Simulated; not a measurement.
# SnS sheet: optical absorption

Aim: how much light one layer of SnS absorbs, and at which energies.

Calculated with an electronic-structure code; DFT, PBE, plane-wave PAW, default files, scalar-relativistic, independent-particle optical response without local fields.

## Step 1: The structure

The cell holds 4 atoms: 2 Sn and 2 S. Its edges and angles: a = 4.334 Å, b = 3.987 Å, c = 29.651 Å, α = 90.0°, β = 90.0°, γ = 90.0°. It derives from SnS. One layer cut from layered SnS. Vacuum lies along c. The height across the vacuum is the one that the program set for its solve, not the one typed.

## Step 2: Relaxation

The structure was built or cut out here, so it is relaxed before any spectrum is computed.

This step: DFT, PBE, plane-wave PAW, default files, scalar-relativistic, relaxation.

Input file input.yaml:

```yaml
crystal:
  lattice:
    - [4.334, 0.0, 0.0]
    - [0.0, 3.987, 0.0]
    - [0.0, 0.0, 18.92544]
  atoms:
    - { symbol: Sn, position: [0.0, 0.0, 0.57728856] }
    - { symbol: Sn, position: [0.5, 0.5, 0.42271144] }
    - { symbol: S, position: [0.0991, 0.0, 0.44034696] }
    - { symbol: S, position: [0.5991, 0.5, 0.55965304] }
  periodic: [true, true, false]
kpoints:
  mp_grid: { grid: [6, 7, 1] }
scf:
  occupations: { method: fermi_dirac, width: 0.05 }
hamiltonian:
  xc: pbe
  pseudopotentials: { kind: paw }
output:
  forces: true
  stress: true
relax:
  f_tol: 0.02
  max_steps: 50
  cell: {}
```

Launch:

```
$ dft run input.yaml --threads 4 --pin off --max-ram 8192MiB --backend cpu --events-out ev --progress --plain --runs-dir out
```

Numbers of over 12 decimals in the logs are rounded to 6 here.

What it wrote:

```text
Warning: crystal.periodic: the lattice vector that does not repeat stood 0.000° off the slab's normal, 18.925 Å along it as the deck builds it. The run solves the slab on a vector along the normal, 29.651 Å long, with every atom where it was (on the deck's vector they left 16.00 Å outside them, and the widest stretch free of ions among them is 2.26 Å). A fractional position that the run reports is one of the run's ce [...]
crystal.periodic: the lattice vector that does not repeat stood 0.000° off the slab's normal, 18.925 Å along it as the deck builds it. The run solves the slab on a vector along the normal, 29.651 Å long, with every atom where it was (on the deck's vector they left 16.00 Å outside them, and the widest stretch free of ions among them is 2.26 Å). A fractional position that the run reports is one of the run's cell, which [...]
Engine: dft, aarch64-unknown-linux-gnu
Pseudopotentials: kind: paw
Pseudopotential: Sn, paw, valence charge 14, recommended cutoff 420 eV (normal), Sn.paw
Pseudopotential: S, paw, valence charge 6, recommended cutoff 420 eV (normal), S.paw
Functional definition: PBE
  parameter kappa = 0.804
  parameter beta = 0.066725
  exchange = pbe_x(kappa = kappa, mu = beta*pi^2/3)
  correlation = pbe_c(beta = beta)
Crystal: 4 atoms, lattice volume = 512.357 Å³
Basis set: ecut = 420 eV, 10029 PW (Γ), exchange–correlation on 60×54×400 points (8 copies of the dense FFT grid, shifted against one another)
Bands: 24, of which v1, the nominal top of the filled ones, is band 20 counted from 1 (19 counted from 0)
Symmetry: 4 space group operations
Space group: Pmn21 (ITA 31), of the structure as read, at distance tolerance 8.0e-5 Å
k-points: 16 of 42 (time reversal used)
Non-local potential: Sn, projectors of the file, l = 0: 2, l = 1: 2, l = 2: 2, l = 3: 2
Non-local potential: S, projectors of the file, l = 0: 2, l = 1: 2, l = 2: 2
PAW form: soft (Blöchl's): semilocal exchange-correlation on the pseudo side does not see the compensation charge
PAW one-centre angular grid: Sn, 590 points (default); XC on 64 Gauss nodes
PAW one-centre angular grid: S, 110 points (default); XC on 64 Gauss nodes
Initial density: superposition of atomic densities (neutral atoms: chi_scale 0, normalization atom), corrected by the library's trained network
Initial wavefunctions: pseudopotential atomic-orbital guess
Functional: x = pbe(κ = 0.804, μ = 0.219515), c = pbe(β = 0.066725)
SCF iter   1: F=—  HF=-13854.176426 eV  |F-HF|=—  |Δ(HF+E_count)|=         —  Δρ=9.59e-4  dr2=1.02e-2  ethr=1.77e-3  ⟨swp⟩=11.4  Hψ=2686  notcnv=0
preconditioner: auto → Resta (q_TF=auto, 1.784 Å⁻¹)  ε∞=1.4  [insulator: Δε(μ)=1.635 eV  Ē_g=16.041 eV  σ=0.050 eV  W_gap=1.00  n_scr=48 (ndim 8)  ℏωp=10.4 eV  f_vac=0.757  D(μ)=0.00/eV (n_scr^D=0)  ε∞_Penn≈1.4  vacuum switching on, ρ_ref=1.9e-2 e/Å³]
SCF iter   2: F=—  HF=-13854.174449 eV  |F-HF|=—  |Δ(HF+E_count)|=   1.98e-3  Δρ=5.05e-4  dr2=3.20e-3  ethr=2.56e-5  ⟨swp⟩=3.0  Hψ=1001  notcnv=0
SCF iter   3: F=—  HF=-13854.173919 eV  |F-HF|=—  |Δ(HF+E_count)|=   5.30e-4  Δρ=2.35e-4  dr2=3.15e-4  ethr=8.00e-6  ⟨swp⟩=3.8  Hψ=845  notcnv=0
SCF iter   4: F=—  HF=-13854.174111 eV  |F-HF|=—  |Δ(HF+E_count)|=   1.92e-4  Δρ=7.41e-5  dr2=3.34e-5  ethr=7.88e-7  ⟨swp⟩=2.8  Hψ=818  notcnv=0
SCF iter   5: F=—  HF=-13854.174187 eV  |F-HF|=—  |Δ(HF+E_count)|=   7.58e-5  Δρ=2.56e-5  dr2=3.87e-6  ethr=8.36e-8  ⟨swp⟩=3.2  Hψ=784  notcnv=0
SCF iter   6: F=—  HF=-13854.174189 eV  |F-HF|=—  |Δ(HF+E_count)|=   2.48e-6  Δρ=8.04e-6  dr2=3.96e-7  ethr=9.68e-9  ⟨swp⟩=3.7  Hψ=881  notcnv=0
SCF iter   7: F=-13854.174189 eV  HF=-13854.174189 eV  |F-HF|=1.26e-8  |Δ(HF+E_count)|=   1.05e-7  Δρ=1.68e-6  dr2=1.88e-8  ethr=2.50e-10  ⟨swp⟩=7.4  Hψ=1907  notcnv=0
SCF 1 converged in 7 iterations: F = -13854.174189 eV  dr2 = 1.88e-8
  greatest PAW one-centre occupation: 0.992 electrons in one spin orbital (limit 2), on the Sn atom at site 1 (counted from 0), in its partial waves of l = 2
relax step   1: F+E_penalty+E_count = -13854.17418937 eV  Δ(F+E_penalty+E_count) = +0.000e0 eV  max|allowed force component| = 1.913e-1 eV/Å  Δτ_max = 0.0000 Å  P = +1.109 N/m  Ω = 512.357 Å³  fix = [c, alpha, beta]  reactions: c +0.000 N/m  (7 SCF iters, dr2 threshold 1.00e-7 eV, accepted)
Crystal: 4 atoms, lattice volume = 521.304 Å³
Basis set: ecut = 420 eV, 10189 PW (Γ), exchange–correlation on 60×54×400 points (8 copies of the dense FFT grid, shifted against one another)
Initial density: handed on by an earlier stage of this run
Initial wavefunctions: those handed on with the density
iter 1 solved again at ethr=1.46e-5 eV; its pass at ethr=3.10e-3 eV (dr2=5.85e-3 eV) is discarded
SCF iter   1: F=—  HF=-13854.194414 eV  |F-HF|=—  |Δ(HF+E_count)|=         —  Δρ=8.90e-4  dr2=5.92e-3  ethr=1.46e-5  ⟨swp⟩=2.2  Hψ=3089  notcnv=0
preconditioner: auto → Resta (q_TF=auto, 1.778 Å⁻¹)  ε∞=1.4  [insulator: Δε(μ)=1.607 eV  Ē_g=15.975 eV  σ=0.050 eV  W_gap=1.00  n_scr=52 (ndim 8)  ℏωp=10.3 eV  f_vac=0.759  D(μ)=0.00/eV (n_scr^D=0)  ε∞_Penn≈1.4  vacuum switching on, ρ_ref=1.9e-2 e/Å³]
SCF iter   2: F=—  HF=-13854.193008 eV  |F-HF|=—  |Δ(HF+E_count)|=   1.41e-3  Δρ=4.10e-4  dr2=9.31e-4  ethr=1.46e-5  ⟨swp⟩=2.2  Hψ=541  notcnv=0
SCF iter   3: F=—  HF=-13854.192959 eV  |F-HF|=—  |Δ(HF+E_count)|=   4.97e-5  Δρ=1.73e-4  dr2=2.44e-4  ethr=2.33e-6  ⟨swp⟩=3.1  Hψ=746  notcnv=0
SCF iter   4: F=—  HF=-13854.192940 eV  |F-HF|=—  |Δ(HF+E_count)|=   1.86e-5  Δρ=5.60e-5  dr2=1.40e-5  ethr=6.09e-7  ⟨swp⟩=3.6  Hψ=794  notcnv=0
SCF iter   5: F=—  HF=-13854.192942 eV  |F-HF|=—  |Δ(HF+E_count)|=   2.10e-6  Δρ=1.32e-5  dr2=1.21e-6  ethr=3.50e-8  ⟨swp⟩=3.0  Hψ=793  notcnv=0
SCF iter   6: F=-13854.192942 eV  HF=-13854.192942 eV  |F-HF|=3.24e-8  |Δ(HF+E_count)|=   3.37e-8  Δρ=4.16e-6  dr2=9.51e-8  ethr=1.00e-9  ⟨swp⟩=7.1  Hψ=1856  notcnv=0
SCF 2 converged in 6 iterations: F = -13854.192942 eV  dr2 = 9.51e-8
  greatest PAW one-centre occupation: 0.992 electrons in one spin orbital (limit 2), on the Sn atom at site 0 (counted from 0), in its partial waves of l = 2
relax step   2: F+E_penalty+E_count = -13854.19294218 eV  Δ(F+E_penalty+E_count) = -1.875e-2 eV  max|allowed force component| = 8.509e-2 eV/Å  Δτ_max = 0.0266 Å  P = +0.066 N/m  Ω = 521.304 Å³  energy of the carried Pulay correction = -3.130e-4 eV  fix = [c, alpha, beta]  reactions: c +0.000 N/m  (6 SCF iters, dr2 threshold 4.00e-7 eV, accepted)
Crystal: 4 atoms, lattice volume = 523.671 Å³
Basis set: ecut = 420 eV, 10221 PW (Γ), exchange–correlation on 60×54×400 points (8 copies of the dense FFT grid, shifted against one another)
iter 1 solved again at ethr=4.13e-6 eV; its pass at ethr=3.10e-3 eV (dr2=1.65e-3 eV) is discarded
SCF iter   1: F=—  HF=-13854.196293 eV  |F-HF|=—  |Δ(HF+E_count)|=         —  Δρ=5.27e-4  dr2=1.73e-3  ethr=4.13e-6  ⟨swp⟩=3.3  Hψ=2851  notcnv=0
preconditioner: auto → Resta (q_TF=auto, 1.777 Å⁻¹)  ε∞=1.4  [insulator: Δε(μ)=1.615 eV  Ē_g=16.003 eV  σ=0.050 eV  W_gap=1.00  n_scr=52 (ndim 8)  ℏωp=10.3 eV  f_vac=0.760  D(μ)=0.00/eV (n_scr^D=0)  ε∞_Penn≈1.4  vacuum switching on, ρ_ref=1.9e-2 e/Å³]
SCF iter   2: F=—  HF=-13854.196030 eV  |F-HF|=—  |Δ(HF+E_count)|=   2.63e-4  Δρ=3.28e-4  dr2=4.48e-4  ethr=4.13e-6  ⟨swp⟩=3.6  Hψ=825  notcnv=0
SCF iter   3: F=—  HF=-13854.195989 eV  |F-HF|=—  |Δ(HF+E_count)|=   4.03e-5  Δρ=1.45e-4  dr2=9.59e-5  ethr=1.12e-6  ⟨swp⟩=3.3  Hψ=803  notcnv=0
SCF iter   4: F=—  HF=-13854.195986 eV  |F-HF|=—  |Δ(HF+E_count)|=   3.15e-6  Δρ=1.67e-5  dr2=1.30e-6  ethr=2.40e-7  ⟨swp⟩=3.2  Hψ=734  notcnv=0
SCF iter   5: F=-13854.195986 eV  HF=-13854.195986 eV  |F-HF|=2.33e-8  |Δ(HF+E_count)|=   3.49e-7  Δρ=4.68e-6  dr2=7.37e-8  ethr=1.00e-9  ⟨swp⟩=7.1  Hψ=1862  notcnv=0
SCF 3 converged in 5 iterations: F = -13854.195986 eV  dr2 = 7.37e-8
relax step   3: F+E_penalty+E_count = -13854.19598648 eV  Δ(F+E_penalty+E_count) = -3.044e-3 eV  max|allowed force component| = 3.066e-2 eV/Å  Δτ_max = 0.0271 Å  P = +0.054 N/m  Ω = 523.671 Å³  energy of the carried Pulay correction = -3.948e-4 eV  fix = [c, alpha, beta]  reactions: c +0.000 N/m  (5 SCF iters, dr2 threshold 4.00e-7 eV, accepted)
[...]
relax step   4: F+E_penalty+E_count = -13854.19673498 eV  Δ(F+E_penalty+E_count) = -7.485e-4 eV  max|allowed force component| = 8.372e-3 eV/Å  Δτ_max = 0.0141 Å  P = -0.006 N/m  Ω = 524.891 Å³  energy of the carried Pulay correction = -4.369e-4 eV  fix = [c, alpha, beta]  reactions: c +0.000 N/m  (6 SCF iters, dr2 threshold 5.87e-8 eV, accepted)
[...]
relax step   5: F+E_penalty+E_count = -13854.19704431 eV  Δ(F+E_penalty+E_count) = -3.093e-4 eV  max|allowed force component| = 5.270e-3 eV/Å  Δτ_max = 0.0055 Å  P = -0.028 N/m  Ω = 524.858 Å³  energy of the carried Pulay correction = -4.358e-4 eV  fix = [c, alpha, beta]  reactions: c +0.000 N/m  (6 SCF iters, dr2 threshold 9.83e-9 eV, accepted)
[...]
relax step   6: F+E_penalty+E_count = -13854.19782977 eV  Δ(F+E_penalty+E_count) = -7.855e-4 eV  max|allowed force component| = 4.880e-4 eV/Å  Δτ_max = 0.0094 Å  P = -0.011 N/m  Ω = 522.466 Å³  energy of the carried Pulay correction = -3.532e-4 eV  fix = [c, alpha, beta]  reactions: c +0.000 N/m  (6 SCF iters, dr2 threshold 1.11e-8 eV, accepted)
Basis set: ecut = 420 eV, 10185 PW (Γ), exchange–correlation on 60×60×400 points (8 copies of the dense FFT grid, shifted against one another)
Initial wavefunctions: pseudopotential atomic-orbital guess (no wavefunctions were taken with the density)
iter 1 solved again at ethr=7.10e-7 eV; its pass at ethr=3.10e-3 eV (dr2=2.84e-4 eV) is discarded
SCF iter   1: F=—  HF=-13854.198164 eV  |F-HF|=—  |Δ(HF+E_count)|=         —  Δρ=1.06e-5  dr2=1.07e-7  ethr=7.10e-7  ⟨swp⟩=5.4  Hψ=3941  notcnv=0
eigensolver tolerance schedule: the retry pair's looser diagonalisation over-reported the residual by 2645.27 of it (diagonalisation noise at 1.54 of the residual, at the tolerance the schedule requests for it); recorded, not acted on — ethr = c·dr2/N_el stays at c = 1.0e-1
preconditioner: auto → Resta (q_TF=auto, 1.778 Å⁻¹)  ε∞=1.4  [insulator: Δε(μ)=1.621 eV  Ē_g=15.996 eV  σ=0.050 eV  W_gap=1.00  n_scr=52 (ndim 8)  ℏωp=10.3 eV  f_vac=0.760  D(μ)=0.00/eV (n_scr^D=0)  ε∞_Penn≈1.4  vacuum switching on, ρ_ref=1.9e-2 e/Å³]
SCF iter   2: F=—  HF=-13854.198189 eV  |F-HF|=—  |Δ(HF+E_count)|=   2.48e-5  Δρ=4.64e-6  dr2=2.94e-8  ethr=2.68e-10  ⟨swp⟩=4.6  Hψ=1319  notcnv=0
SCF iter   3: F=—  HF=-13854.198190 eV  |F-HF|=—  |Δ(HF+E_count)|=   1.05e-6  Δρ=2.20e-6  dr2=4.71e-9  ethr=7.34e-11  ⟨swp⟩=2.9  Hψ=798  notcnv=0
SCF iter   4: F=—  HF=-13854.198190 eV  |F-HF|=—  |Δ(HF+E_count)|=   5.24e-7  Δρ=4.10e-7  dr2=1.21e-9  ethr=1.18e-11  ⟨swp⟩=2.6  Hψ=774  notcnv=0
SCF iter   5: F=—  HF=-13854.198190 eV  |F-HF|=—  |Δ(HF+E_count)|=   2.39e-8  Δρ=8.87e-8  dr2=5.58e-11  ethr=3.02e-12  ⟨swp⟩=3.2  Hψ=829  notcnv=0
SCF iter   6: F=-13854.198190 eV  HF=-13854.198190 eV  |F-HF|=4.84e-10  |Δ(HF+E_count)|=  3.31e-10  Δρ=3.44e-8  dr2=1.02e-11  ethr=1.00e-12  ⟨swp⟩=9.4  Hψ=2472  notcnv=0
SCF 7 converged in 6 iterations: F = -13854.198190 eV  dr2 = 1.02e-11
relax step   7: F+E_penalty+E_count = -13854.19819016 eV  Δ(F+E_penalty+E_count) = -3.604e-4 eV  max|allowed force component| = 5.737e-4 eV/Å  Δτ_max = 0.0000 Å  P = -0.011 N/m  Ω = 522.466 Å³  fix = [c, alpha, beta]  reactions: c +0.000 N/m  stress off target by 4.48e-2 N/m on what of the cell is left free  SCF on the basis re-selected at this cell (its energy is not comparable with the rows above)  (6 SCF iters)
basis re-selected at this cell: Δ(F+E_penalty+E_count) = -3.604e-4 eV, ΔP = -0.000 N/m vs the last step (what re-selecting the basis moved, of the pressure what is left beyond the Pulay correction that the steps carried, after the strain that the cell walked since its last selection, with what the two solves' SCF thresholds leave and, on support functions, any second-order correction that the steps lacked; it is no measure of the basis error at this ecutwfc). The dense FFT grid was sized anew with the basis: this SCF ran on 30×30×200 points, the steps before it on 30×27×200, so part of this shift can come from that change (see relax.cell in the input reference). [rest of the remark cut]
SCF converged after 6 iterations
Free energy (F): -13854.198190 eV
Harris-Foulkes:  -13854.198190 eV  (|F-HF|=4.84e-10)
Internal energy: -13854.198190 eV  (E = F + TS)
E sigma→0 (E₀):  -13854.198190 eV
Entropy (-TS):   -0.000000 eV (-0.000 meV/atom)
Fermi energy:    -3.954665 eV
--- Per-component energies (eV) ---
  E_band       = -703.491740
  E_kinetic    = 582.019450
  E_local      = -49615.839114  (includes V_loc(G=0)·N_el)
  E_nonlocal   = -8.474330
  E_hartree    = 24707.721513
  E_xc         = -959.456890
  E_vxc        = -366.131781  (∫ρ·V_xc dr)
  E_paw        = -9467.147326  (= ΣΔE_a)
  E_vpaw       = -710.508906  (= ΣTr[D̂ρ^β])
  E_aug_tail   = 0.000002  (compensation charges beyond the density's cutoff)
  E_ewald      = 20906.978503
  E_smearing   = -0.000000  (= −TS)
  E_closure    = 0.000000  (closes the sum)
  Σ components = -13854.198190   (vs F -13854.198190, Δ=0.00e0)
--- Forces (eV/Å), atoms counted from 1 ---
  atom   1  Sn    -0.00057370     0.00000000    -0.00048920
  atom   2  Sn    -0.00057370     0.00000000     0.00048920
  atom   3  S      0.00057378     0.00000000     0.00021885
  atom   4  S      0.00057378     0.00000000    -0.00021885
  max |Σ_I F_I| component: 1.41e-7 eV/Å
--- 2D stress c σ (N/m, compression-positive) ---
       -0.044795       0.000000       0.000000
        0.000000       0.022366       0.000000
        0.000000       0.000000       0.000000
  P = ½ c Tr σ = -0.0112 N/m
--- Relaxed structure (6 steps of the walk, 6 accepted, 1 SCFs on fresh bases) ---
  F+E_penalty+E_count = -13854.19819016 eV   max|allowed force component| = 5.737e-4 eV/Å   (the final SCF, on the basis selected at the relaxed cell)
  cell:  # Å, volume = 522.4662 Å³
    - [4.333210, 0.0, 0.0]
    - [0.0, 4.066407, 0.0]
    - [0.0, 0.0, 29.650880]
  atoms:
    - { symbol: Sn, position: [0.00788337, 0, 0.367282] }
    - { symbol: Sn, position: [0.507883, 0.500000, 0.270994] }
    - { symbol: S, position: [0.091217, 0, 0.280681] }
    - { symbol: S, position: [0.591217, 0.500000, 0.357595] }
```

It took 26 s on 4 threads of Arm Neoverse V2, shared host; peak memory 0.76 GiB.

With the open boundary the program solves in a cell lengthened to 29.7 Å along the normal; volumes below are of that cell.

The steps of the relaxation:

| step | energy less that of the first step (eV) | largest force component (eV/Å) | volume (Å³) |
| --- | --- | --- | --- |
| 1 | 0.0000 | 0.1913 | 512.36 |
| 2 | -0.0188 | 0.0851 | 521.30 |
| 3 | -0.0218 | 0.0307 | 523.67 |
| 4 | -0.0225 | 0.0084 | 524.89 |
| 5 | -0.0229 | 0.0053 | 524.86 |
| 6 | -0.0236 | 0.0005 | 522.47 |
| 7* | -0.0240 | 0.0006 | 522.47 |

Relaxation steps marked * repeat the geometry before them on a plane-wave basis chosen anew for their cell, so energy and pressure can jump there.

The run keeps the 4 symmetry operations that it works with, so distortions that break them were not tested.

| cell as run | before | after | change |
| --- | --- | --- | --- |
| a (Å) | 4.334 | 4.333 | -0.0 % |
| b (Å) | 3.987 | 4.066 | +2.0 % |

The atoms that moved most (Å, along periodic axes as changes of fractional coordinates times the final cell, across vacuum about the mean position):

| atom | dx | dy | dz | length |
| --- | --- | --- | --- | --- |
| Sn2 | 0.034 | 0.000 | 0.035 | 0.049 |
| Sn1 | 0.034 | 0.000 | -0.035 | 0.049 |
| S4 | -0.034 | 0.000 | 0.011 | 0.036 |
| S3 | -0.034 | 0.000 | -0.011 | 0.036 |

Final coordinates:

```cif
data_structure
_symmetry_space_group_name_H-M 'P 1'
_symmetry_Int_Tables_number 1
_cell_length_a 4.3332
_cell_length_b 4.0664
_cell_length_c 29.6509
_cell_angle_alpha 90.000
_cell_angle_beta 90.000
_cell_angle_gamma 90.000
_cell_volume 522.47
loop_
_atom_site_label
_atom_site_type_symbol
_atom_site_fract_x
_atom_site_fract_y
_atom_site_fract_z
_atom_site_occupancy
Sn1 Sn 0.00788 0.00000 0.36728 1
Sn2 Sn 0.50788 0.50000 0.27099 1
S3 S 0.09122 0.00000 0.28068 1
S4 S 0.59122 0.50000 0.35759 1
```

The relaxation ends with a largest force component of 5.7e-4 eV/Å.

[end of part 1 of 2]

[Logs are printed without paths, hosts, clocks, repeated set-up lines and the standing remarks that a program may print on its own settings, such as how far it seeks lower states.]

[Hosts, paths, dates, database ids (printed as entryN), source tags and the programs' standing remarks are cut or masked in the printed files.]
